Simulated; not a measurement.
**W_C (+1) in a 128-atom cell of C (Fd-3m)**

How does the lattice of C (Fd-3m) respond to W_C at charge +1, and which states lie at the filling edge? The model is a cell of 128 host atoms with 1 C taken out and 1 W put in.

Main program and level: unnamed code; plane-wave PAW DFT, PBEsol; relaxation and single points of a defect supercell at fixed charge in a uniform background.

### 1. Set-up

The cell holds 128 atoms: 127 C and 1 W. Its edges and angles: a = 10.052 Å, b = 10.052 Å, c = 10.052 Å, α = 60.0°, β = 60.0°, γ = 60.0°. It derives from C (space group Fd-3m). Nearest the centre at fractional (0.500, 0.500, 0.500): W85 at 0.00 Å, C86 at 1.54 Å, C54 at 1.54 Å, C78 at 1.54 Å, C84 at 1.54 Å, C53 at 2.51 Å, C55 at 2.51 Å, C83 at 2.51 Å. The cell carries charge +1.

The host's dielectric constants go in as inputs: 5.87 for the electrons alone, 5.87 with the ions, from a response run on this crystal (DFPT, PBEsol) at that run's own cell.

The cell's shortest repeat is 10.1 Å.

The run is spin-polarised, with the moment locked to 1 μB.

### 2. Geometry, PBEsol

Random displacements of about 0.05 Å break the site symmetry at the start, so that the relaxation can reach a distorted minimum if there is one. Forces are taken at one point at (¼, ¼, ¼). The cell holds 1 electron fewer than the neutral one, with a uniform background that keeps it neutral on the whole. The electron count is odd, so at least one spin is unpaired; this run locks the moment at 1 μB.

File qp1_M1.relax/input.yaml:

```yaml
crystal:
  lattice:
    - [0.0, 1.77688093, 1.77688093]
    - [1.77688093, 0.0, 1.77688093]
    - [1.77688093, 1.77688093, 0.0]
  atoms:
    - { symbol: C, position: [0.0, 0.0, 0.0] }
    - { symbol: C, position: [0.25, 0.25, 0.25] }
  supercell: [4, 4, 4]
  defects: [{ substitution: { at: 84, symbol: W } }]
total_charge: 1
basis:
  ecutwfc: 420
  xc_grid: 2
hamiltonian:
  xc: pbesol
  pseudopotentials: { kind: paw, paw: { folder: soft_1 }, xc_functional: pbe }
kpoints:
  mp_grid: { grid: [1, 1, 1], shift: [0.25, 0.25, 0.25] }
magnetization:
  spin_polarized: true
  initial_magnetization: 1
  spin_locking: { lock_magnetization: hard }
scf:
  occupations: { method: fixed }
  max_iter: 100
output:
  forces: true
  charged_corrections: { epsilon: 5.87, static_epsilon: 5.87 }
relax:
  f_tol: 0.02
  max_steps: 80
  random_displacement: { amplitude: 0.05, seed: 2002 }
checkpoint:
  write: "../qp1_M1.relax.run"
  compress: false
  write_wavefunctions: true
  write_every: 100000
```

The run is started by

```sh
$ dft run input.yaml --threads 4 --pin off --max-ram 7536MiB --backend cpu --events-out ev --progress --plain --runs-dir out
```

Numbers of over 12 decimals in the logs are rounded to 6 here.

Log:

```text
[... repeated set-up lines and file paths are left out, and long positions are rounded to six places ...]
Engine: dft, aarch64-unknown-linux-gnu
Pseudopotentials: kind: paw
Pseudopotential: C, paw, valence charge 4, recommended cutoff 420 eV (normal), soft_1/C.paw
Pseudopotential: W, paw, valence charge 14, recommended cutoff 420 eV (normal), soft_1/W.paw
Functional definition: PBEsol
  exchange = pbesol_x
  correlation = pbesol_c
Crystal: 128 atoms, lattice volume = 718.100 Å³
Basis set: ecut = 420 eV, 14163 PW (Γ), exchange–correlation on 144×144×144 points (8 copies of the dense FFT grid, shifted against one another)
Bands: 389, of which v1, the nominal top of the filled ones, is band 261 counted from 1 (260 counted from 0)
Symmetry: 1 space group operations
k-points: 1
Non-local potential: C, projectors of the file, l = 0: 2, l = 1: 2, l = 2: 1
Non-local potential: W, projectors of the file, l = 0: 3, l = 1: 2, l = 2: 2, l = 3: 1
PAW form: soft (Blöchl's): semilocal exchange-correlation on the pseudo side does not see the compensation charge
PAW frozen core: C, regenerated for the run's functional, and the local potential with it (the file was generated under x = pbe(κ = 0.804, μ = 0.219515), c = pbe(β = 0.066725))
PAW frozen core: W, regenerated for the run's functional, and the local potential with it (the file was generated under x = pbe(κ = 0.804, μ = 0.219515), c = pbe(β = 0.066725))
PAW one-centre angular grid: C, 110 points (default); XC on 64 Gauss nodes
PAW one-centre angular grid: W, 590 points (default); XC on 64 Gauss nodes
Initial density: superposition of atomic densities (chi_scale 0.1, normalization cell)
Starting moments: Σ|m| = 1 μB on 128 of 128 sites
Initial wavefunctions: pseudopotential atomic-orbital guess
Functional: x = pbesol(κ = 0.804, μ = 0.123457), c = pbesol(β = 0.046)
SCF iter   1: F=—  HF=-41601.549966 eV  |F-HF|=—  |Δ(HF+E_count)|=         —  Δρ=7.33e-2 (↑7.33e-2 ↓7.33e-2)  dr2=1.12e2  dr2_m=1.35e-1  M=1.000 μB ∫|m|=1.004 μB  β_m=0.30  ethr=3.10e-3  ⟨swp⟩=5.0  Hψ=2632  notcnv=0  defer=240
preconditioner: auto → Resta (q_TF=auto, 2.586 Å⁻¹)  ε∞=4.4  [insulator: Δε(μ)=0.094 eV  Ē_g=17.119 eV  n_scr=180 (ndim 8)  ℏωp=31.4 eV  f_vac=0.000  ε∞_Penn≈4.4]
spin=Collinear: Resta preconditioning applied to the charge; magnetization (m = ρ↑ − ρ↓) channel mixes plain (no charge-response kernel on spin).
SCF iter   2: F=—  HF=-41580.902736 eV  |F-HF|=—  |Δ(HF+E_count)|=    2.06e1  Δρ=5.26e-2 (↑5.25e-2 ↓5.26e-2)  dr2=5.72e1  dr2_m=7.43e-2  M=1.000 μB ∫|m|=1.013 μB  β_m=0.65  ethr=3.10e-3  ⟨swp⟩=3.0  Hψ=1321  notcnv=0  defer=247
SCF iter   3: F=—  HF=-41558.831535 eV  |F-HF|=—  |Δ(HF+E_count)|=    2.21e1  Δρ=1.13e-2 (↑1.13e-2 ↓4.71e-3)  dr2=1.03e0  dr2_m=1.62e-1  M=1.000 μB ∫|m|=1.100 μB  β_m=0.64  ethr=3.10e-3  ⟨swp⟩=3.0  Hψ=1069  notcnv=0  defer=251
SCF iter   4: F=—  HF=-41558.820361 eV  |F-HF|=—  |Δ(HF+E_count)|=   1.12e-2  Δρ=4.84e-3 (↑4.84e-3 ↓2.39e-3)  dr2=1.90e-1  dr2_m=2.63e-2  M=1.000 μB ∫|m|=1.103 μB  β_m=0.61  ethr=1.97e-4  ⟨swp⟩=3.0  Hψ=1322  notcnv=0  defer=253
SCF iter   5: F=—  HF=-41558.845291 eV  |F-HF|=—  |Δ(HF+E_count)|=   2.49e-2  Δρ=2.26e-3 (↑2.26e-3 ↓1.11e-3)  dr2=3.52e-2  dr2_m=6.27e-3  M=1.000 μB ∫|m|=1.114 μB  β_m=0.80  ethr=3.64e-5  ⟨swp⟩=3.0  Hψ=1060  notcnv=0  defer=253
SCF iter   6: F=—  HF=-41558.857730 eV  |F-HF|=—  |Δ(HF+E_count)|=   1.24e-2  Δρ=2.12e-3 (↑2.12e-3 ↓3.37e-4)  dr2=2.52e-2  dr2_m=6.95e-3  M=1.000 μB ∫|m|=1.112 μB  β_m=0.68  ethr=6.75e-6  ⟨swp⟩=3.0  Hψ=1061  notcnv=0  defer=253
SCF iter   7: F=—  HF=-41558.857855 eV  |F-HF|=—  |Δ(HF+E_count)|=   1.25e-4  Δρ=1.32e-3 (↑1.32e-3 ↓9.53e-5)  dr2=8.50e-3  dr2_m=2.83e-3  M=1.000 μB ∫|m|=1.120 μB  β_m=0.57  ethr=4.84e-6  ⟨swp⟩=2.5  Hψ=1059  notcnv=0  defer=253
SCF iter   8: F=—  HF=-41558.856903 eV  |F-HF|=—  |Δ(HF+E_count)|=   9.52e-4  Δρ=6.25e-4 (↑6.25e-4 ↓4.75e-5)  dr2=1.92e-3  dr2_m=6.41e-4  M=1.000 μB ∫|m|=1.120 μB  β_m=0.79  ethr=1.63e-6  ⟨swp⟩=1.5  Hψ=1038  notcnv=0  defer=249
SCF iter   9: F=—  HF=-41558.856854 eV  |F-HF|=—  |Δ(HF+E_count)|=   4.95e-5  Δρ=1.35e-4 (↑1.35e-4 ↓1.18e-5)  dr2=8.63e-5  dr2_m=3.16e-5  M=1.000 μB ∫|m|=1.120 μB  β_m=0.85  ethr=3.69e-7  ⟨swp⟩=2.0  Hψ=795  notcnv=0  defer=249
SCF iter  10: F=—  HF=-41558.856854 eV  |F-HF|=—  |Δ(HF+E_count)|=   2.25e-7  Δρ=4.51e-5 (↑4.51e-5 ↓3.87e-6)  dr2=9.68e-6  dr2_m=3.46e-6  M=1.000 μB ∫|m|=1.120 μB  β_m=0.82  ethr=1.92e-9  ⟨swp⟩=3.0  Hψ=2209  notcnv=0
SCF iter  11: F=—  HF=-41558.856854 eV  |F-HF|=—  |Δ(HF+E_count)|=   1.80e-7  Δρ=2.19e-5 (↑2.19e-5 ↓1.01e-6)  dr2=2.31e-6  dr2_m=8.05e-7  M=1.000 μB ∫|m|=1.120 μB  β_m=0.91  ethr=1.86e-9  ⟨swp⟩=3.0  Hψ=1590  notcnv=0
SCF iter  12: F=—  HF=-41558.856854 eV  |F-HF|=—  |Δ(HF+E_count)|=   6.56e-8  Δρ=6.50e-6 (↑6.50e-6 ↓4.56e-7)  dr2=2.04e-7  dr2_m=7.03e-8  M=1.000 μB ∫|m|=1.120 μB  β_m=0.96  ethr=4.43e-10  ⟨swp⟩=2.5  Hψ=1318  notcnv=0
SCF iter  13: F=-41558.856854 eV  HF=-41558.856854 eV  |F-HF|=1.52e-9  |Δ(HF+E_count)|=   7.25e-9  Δρ=6.28e-7 (↑6.28e-7 ↓1.60e-7)  dr2=2.68e-9  dr2_m=6.54e-10  M=1.000 μB ∫|m|=1.120 μB  ethr=3.92e-11  ⟨swp⟩=2.0  Hψ=1300  notcnv=0
SCF 1 converged in 13 iterations: F = -41558.856854 eV  dr2 = 2.68e-9
  greatest PAW one-centre occupation: 1.001 electrons in one spin orbital (limit 2), on the W atom at site 84 (counted from 0), in its partial waves of l = 1
relax step   1: F+E_penalty+E_count = -41558.85685381 eV  Δ(F+E_penalty+E_count) = +0.000e0 eV  max|allowed force component| = 2.142e1 eV/Å  Δτ_max = 0.0000 Å  (13 SCF iters, dr2 threshold 1.00e-5 eV, accepted)
[... the SCF cycles and remarks between the steps are left out from here to the last step ...]
relax step   2: F+E_penalty+E_count = -41577.32379223 eV  Δ(F+E_penalty+E_count) = -1.847e1 eV  max|allowed force component| = 6.758e0 eV/Å  Δτ_max = 0.1949 Å  (7 SCF iters, dr2 threshold 1.00e-4 eV, accepted)
relax step   3: F+E_penalty+E_count = -41581.99507395 eV  Δ(F+E_penalty+E_count) = -4.671e0 eV  max|allowed force component| = 6.661e-1 eV/Å  Δτ_max = 0.1784 Å  (6 SCF iters, dr2 threshold 1.00e-4 eV, accepted)
relax step   4: F+E_penalty+E_count = -41581.39833082 eV  Δ(F+E_penalty+E_count) = +5.967e-1 eV  max|allowed force component| = 2.554e0 eV/Å  Δτ_max = 0.2000 Å  (7 SCF iters, dr2 threshold 2.77e-5 eV, rejected (line search))
relax step   5: F+E_penalty+E_count = -41582.04547763 eV  Δ(F+E_penalty+E_count) = -5.040e-2 eV  max|allowed force component| = 8.682e-2 eV/Å  Δτ_max = 0.0366 Å  (8 SCF iters, accepted)
relax step   6: F+E_penalty+E_count = -41582.04670538 eV  Δ(F+E_penalty+E_count) = -1.228e-3 eV  max|allowed force component| = 8.544e-2 eV/Å  Δτ_max = 0.0040 Å  (5 SCF iters, dr2 threshold 4.71e-7 eV, accepted)
relax step   7: F+E_penalty+E_count = -41582.02720230 eV  Δ(F+E_penalty+E_count) = +1.950e-2 eV  max|allowed force component| = 3.495e-1 eV/Å  Δτ_max = 0.0600 Å  (7 SCF iters, dr2 threshold 4.56e-7 eV, rejected (line search))
relax step   8: F+E_penalty+E_count = -41582.04757350 eV  Δ(F+E_penalty+E_count) = -8.681e-4 eV  max|allowed force component| = 2.492e-2 eV/Å  Δτ_max = 0.0130 Å  (8 SCF iters, accepted)
SCF iter   1: F=—  HF=-41582.048341 eV  |F-HF|=—  |Δ(HF+E_count)|=         —  Δρ=6.79e-5 (↑6.79e-5 ↓6.07e-5)  dr2=4.39e-5  dr2_m=7.58e-6  M=1.000 μB ∫|m|=1.133 μB  β_m=0.30  ethr=1.26e-7  ⟨swp⟩=4.5  Hψ=1470  notcnv=0  defer=253
SCF iter   2: F=—  HF=-41582.047630 eV  |F-HF|=—  |Δ(HF+E_count)|=   7.11e-4  Δρ=4.46e-5 (↑4.46e-5 ↓4.27e-5)  dr2=1.76e-5  dr2_m=3.49e-6  M=1.000 μB ∫|m|=1.133 μB  β_m=0.57  ethr=8.42e-9  ⟨swp⟩=2.0  Hψ=1062  notcnv=0  defer=248
SCF iter   3: F=—  HF=-41582.047629 eV  |F-HF|=—  |Δ(HF+E_count)|=   1.45e-6  Δρ=7.18e-6 (↑7.18e-6 ↓7.04e-6)  dr2=3.34e-7  dr2_m=1.18e-7  M=1.000 μB ∫|m|=1.133 μB  β_m=0.66  ethr=3.39e-9  ⟨swp⟩=2.5  Hψ=1052  notcnv=0  defer=248
iter 4 did not close the SCF: its close was put off for a magnetic moment that had not settled (scf_convergence_deferred on its scf_iter line)
SCF iter   4: F=-41582.047629 eV  HF=-41582.047629 eV  |F-HF|=1.47e-9  |Δ(HF+E_count)|=   8.18e-8  Δρ=9.52e-7 (↑9.31e-7 ↓9.52e-7)  dr2=8.83e-9  dr2_m=1.86e-9  M=1.000 μB ∫|m|=1.133 μB  β_m=0.75  ethr=1.92e-11  ⟨swp⟩=4.0  Hψ=1924  notcnv=0
SCF iter   5: F=-41582.047629 eV  HF=-41582.047629 eV  |F-HF|=8.00e-11  |Δ(HF+E_count)|=   3.48e-9  Δρ=2.76e-7 (↑2.76e-7 ↓2.27e-7)  dr2=6.92e-10  dr2_m=1.31e-10  M=1.000 μB ∫|m|=1.133 μB  ethr=1.69e-12  ⟨swp⟩=1.0  Hψ=1838  notcnv=0
SCF 9 converged in 5 iterations: F = -41582.047629 eV  dr2 = 6.92e-10
relax step   9: F+E_penalty+E_count = -41582.04762871 eV  Δ(F+E_penalty+E_count) = -5.521e-5 eV  max|allowed force component| = 1.400e-2 eV/Å  Δτ_max = 0.0015 Å  (5 SCF iters, accepted)
NSCF: frozen V_eff on 1 k-points
the band table was solved once a step of the walk had ended and its energy, with any forces and stress, was formed, with the checks that follow a solve (3606 applications of the Hamiltonian). They found nothing against the state; [...]
SCF converged after 5 iterations
Magnetization: 1.0000 μB (261.0000 up, 260.0000 down)
Absolute magnetization: 1.1342 μB (∫|ρ↑−ρ↓|, with the PAW one-centre terms)
Spin contamination: 0.0036 ħ² per cell (⟨S²⟩ above its minimum at these occupations)
Per-site moments (μB) at R_I (Å): [(-2.556868975244584e-6, 0.633979), (-2.7260967633845822e-5, 0.633733), (3.766518405686365e-5, 0.633530), [... 125 left out ...]
Free energy (F): -41582.047629 eV
Harris-Foulkes:  -41582.047629 eV  (|F-HF|=8.00e-11)
Internal energy: -41582.047629 eV  (E = F + TS)
E sigma→0 (E₀):  -41582.047629 eV
Fermi energy:    14.607880 (↑ 14.607880, ↓ 13.694556) eV
--- Per-component energies (eV) ---
  E_band       = 2253.807043
  E_kinetic    = 11908.064433
  E_local      = -7723.482438  (includes V_loc(G=0)·N_el)
  E_nonlocal   = 2901.159265
  E_hartree    = 2019.556010
  E_xc         = -6298.850448
  E_vxc        = -7705.544038  (∫ρ·V_xc dr)
  E_paw        = -20660.374195  (= ΣΔE_a)
  E_vpaw       = -1165.504892  (= ΣTr[D̂ρ^β])
  E_aug_tail   = 0.002745  (compensation charges beyond the density's cutoff)
  E_ewald      = -23731.024621
  E_core_change = 2.901620  (= ΣΔE_core)
  E_smearing   = -0.000000  (= −TS)
  E_closure    = 0.000000  (closes the sum)
  E_deformation_potential = 22.309703  (in the stress; not in F)
  Σ components = -41582.047629   (vs F -41582.047629, Δ=0.00e0)
--- Forces (eV/Å), atoms counted from 1 ---
  atom   1  C     -0.00004710     0.00021336     0.00006559
  atom   2  C      0.00012516    -0.00008536     0.00002945
  [... 50 atoms left out ...]
  atom  53  C      0.00292908     0.00016339    -0.00017813
  atom  54  C     -0.00824171     0.00827263     0.00535577
  atom  55  C     -0.00056771     0.00046456     0.00171783
  [... 5 atoms left out ...]
  atom  61  C      0.00024682     0.00113932     0.00076554
  [... 16 atoms left out ...]
  atom  78  C      0.00493536     0.00986924    -0.00289428
  atom  79  C      0.00176495    -0.00076389     0.00173563
  [... 4 atoms left out ...]
  atom  84  C     -0.00278355    -0.00555937    -0.00137814
  atom  85  W     -0.00672730    -0.00668133    -0.00583432
  atom  86  C      0.00667018     0.00248543    -0.01399611
  atom  87  C      0.00148035     0.00267675     0.00573391
  [... 41 atoms left out ...]
  max |Σ_I F_I| component: 6.05e-6 eV/Å
--- Charged-cell corrections in eV (Makov–Payne, q = +1.000 e, ε = 5.870) ---
  F (periodic)     = -41582.047629  (uncorrected; the corrections below are reported, never added to it)
  E_corr1          = +0.395605  (monopole, q²α_M/2εL)
  F Makov-Payne    = -41581.652024  (F + E_corr1; no measured alignment; for a localised charge, not one spread in a band: unchecked)
  no potential alignment in this run, which stands beside a crystal: run the host's input off dft write-host-input, and read the two finished runs by dft place-levels (neither reads a slab, a wire or a sheet, whose cell leaves a vacuum)
--- Band table (eV) ---
  k-point 0 ↑: bands = ["-59.3381", "-24.3304", "-24.1781", "-23.9942", [... 381 left out ...] "24.7868", "24.8084", "24.8088", "24.8625"]
  k-point 0 ↓: bands = ["-59.0210", "-24.1624", "-23.6318", "-23.4433", [... 381 left out ...] "24.7921", "24.8152", "24.8196", "24.8665"]
--- Relaxed structure (9 steps of the walk, 7 accepted, 0 SCFs on fresh bases) ---
  F+E_penalty+E_count = -41582.04762871 eV   max|allowed force component| = 1.400e-2 eV/Å
  atoms:
    - { symbol: C, position: [0.000281, 0.000283, 0.000279] }
    - { symbol: C, position: [0.062675, 0.062672, 0.063017] }
    [... 50 atoms left out ...]
    - { symbol: C, position: [0.241011, 0.500889, 0.502692] }
    - { symbol: C, position: [0.270536, 0.576866, 0.578222] }
    - { symbol: C, position: [0.241840, 0.500753, 0.757007] }
    [... 5 atoms left out ...]
    - { symbol: C, position: [0.243906, 0.755758, 0.500813] }
    [... 16 atoms left out ...]
    - { symbol: C, position: [0.576803, 0.270660, 0.578135] }
    - { symbol: C, position: [0.500748, 0.241869, 0.756964] }
    [... 4 atoms left out ...]
    - { symbol: C, position: [0.579647, 0.579632, 0.273217] }
    - { symbol: W, position: [0.495671, 0.495798, 0.497694] }
    - { symbol: C, position: [0.574950, 0.574938, 0.568957] }
    - { symbol: C, position: [0.500382, 0.500390, 0.752762] }
    [... 41 atoms left out ...]
```

Run time: 4.2 min. Hardware: 4 threads of Arm Neoverse V2, shared host; peak memory 3.3 GiB.

Step by step:

| step | energy less that of the first step (eV) | largest force component (eV/Å) |
| --- | --- | --- |
| 1 | 0.0000 | 21.4218 |
| 2 | -18.4669 | 6.7578 |
| 3 | -23.1382 | 0.6661 |
| 4 | -22.5415 | 2.5538 |
| 5 | -23.1886 | 0.0868 |
| 6 | -23.1899 | 0.0854 |
| 7 | -23.1703 | 0.3495 |
| 8 | -23.1907 | 0.0249 |
| 9 | -23.1908 | 0.0140 |

Relaxation steps 4, 7 were tried and not accepted.

The atoms that moved most (Å, from the sites as typed, ahead of the random displacement, the mean shift of all atoms taken out):

| atom | dx | dy | dz | length |
| --- | --- | --- | --- | --- |
| C54 | 0.210 | -0.190 | -0.200 | 0.347 |
| C78 | -0.190 | 0.209 | -0.199 | 0.346 |
| C84 | -0.161 | -0.161 | 0.240 | 0.331 |
| C86 | 0.131 | 0.131 | 0.173 | 0.253 |
| W85 | -0.050 | -0.051 | -0.064 | 0.096 |
| C77 | -0.049 | 0.022 | -0.061 | 0.081 |
| C91 | -0.001 | -0.046 | 0.066 | 0.081 |
| C115 | -0.046 | -0.001 | 0.066 | 0.081 |

The largest force component ends at 0.0140 eV/Å, within the tolerance of 0.02 eV/Å. The energy fell by 23.19 eV, counted from the randomly displaced start.

Neighbours of W85 at the end:

| atom | distance (Å) |
| --- | --- |
| C84 | 1.849 |
| C54 | 1.850 |
| C78 | 1.850 |
| C86 | 1.886 |
| C83 | 2.472 |
| C53 | 2.510 |
| C77 | 2.511 |
| C61 | 2.573 |
| C109 | 2.574 |
| C55 | 2.580 |
| C79 | 2.581 |
| C91 | 2.604 |
| C115 | 2.605 |
| C87 | 2.611 |

(Part 1 of 2 ends here.)

[Logs are printed without paths, hosts, clocks, repeated set-up lines and the standing remarks that a program may print on its own settings, such as how far it seeks lower states.]

[Hosts, paths, dates, database ids (printed as entryN), source tags and the programs' standing remarks are cut or masked in the printed files.]

[A defect's name tells the site on which it was built; relaxed atoms can leave that site.]

[For some hosts the program warned that the k-mesh of the response run may be too coarse for force constants and the static dielectric constant; such warnings are not shown here.]
